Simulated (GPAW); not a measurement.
AlN (F-43m): refractive index against wavelength

The refractive index of AlN (F-43m) below the direct gap (4.15 eV on the mesh) is read from one computed spectrum, n = √(Re ε).

The structure is cubic, space group F-43m (No. 216). The conventional cell has a = 4.368 Å, b = 4.368 Å, c = 4.368 Å, α = 90.00°, β = 90.00°, γ = 90.00°. Al on site a has 4 N at 1.89 Å as nearest neighbours. N on site d has 4 Al at 1.89 Å as nearest neighbours.

Method: GPAW 26.7.0, PBE, RPA, k-mesh 14×14×14, local fields up to 50 eV, Lorentzian half width 0.12 eV.

Launch of the response step: `OMP_NUM_THREADS=1 python df.py`. The run took 35 s, its band step included, on 1 thread of Arm Neoverse V1, on a shared host.

```tsv
wavelength (nm)	photon energy E (eV)	n
1310	0.946	2.1095
1064	1.165	2.1155
850	1.459	2.1257
700	1.771	2.1396
633	1.959	2.1496
532	2.331	2.1735
450	2.755	?
```

In the single-oscillator model n² − 1 = E₀E_d/(E₀² − E²), so 1/(n² − 1) = E₀/E_d − E²/(E₀E_d) is linear in E².

Working, on the rows shown:

| x = E² (eV²) | y = 1/(n² − 1) |
| --- | --- |
| 0.895757 | 0.289856 |
| 1.35784 | 0.287742 |
| 2.12762 | 0.284204 |
| 3.13716 | 0.279494 |
| 3.83641 | 0.276184 |
| 5.43137 | 0.268521 |

Means: x̄ = 2.7977, ȳ = 0.281. Σ(x − x̄)(y − ȳ) = -0.06708, Σ(x − x̄)² = 14.27. Slope = -0.06708 / 14.27 = -0.004701; intercept = ȳ − slope · x̄ = 0.29415. Turned back into n, the line misses the rows shown by at most 0.00032.

Question: Fill in the last column of the withheld row.

Answer: At x = 7.5912 the line gives y = 0.25847, that is 2.2066. The run gave 2.2092, so the extrapolation is off by 0.0026, 3 % of the range in the table.

Refitted with all rows, the slope is -0.004794 and the intercept 0.29437. These give E₀ = √(intercept/−slope) = 7.84 eV and E_d = E₀/intercept = 26.6 eV; E₀ is 1.9 times the direct gap. The electronic limit at long wavelengths, without lattice vibrations, is n = √(1 + 1/intercept) = 2.097. Excitons are left out; PBE gaps are as a rule too small. The values come from a sum over the points of one k-mesh and carry its error, which grows as the direct gap shrinks. The local-field cutoff holds few shells of reciprocal vectors for this small cell, so ε∞ can read a few per cent high.

[Logs are printed without paths, hosts, clocks, repeated set-up lines and the standing remarks that a program may print on its own settings, such as how far it seeks lower states.]
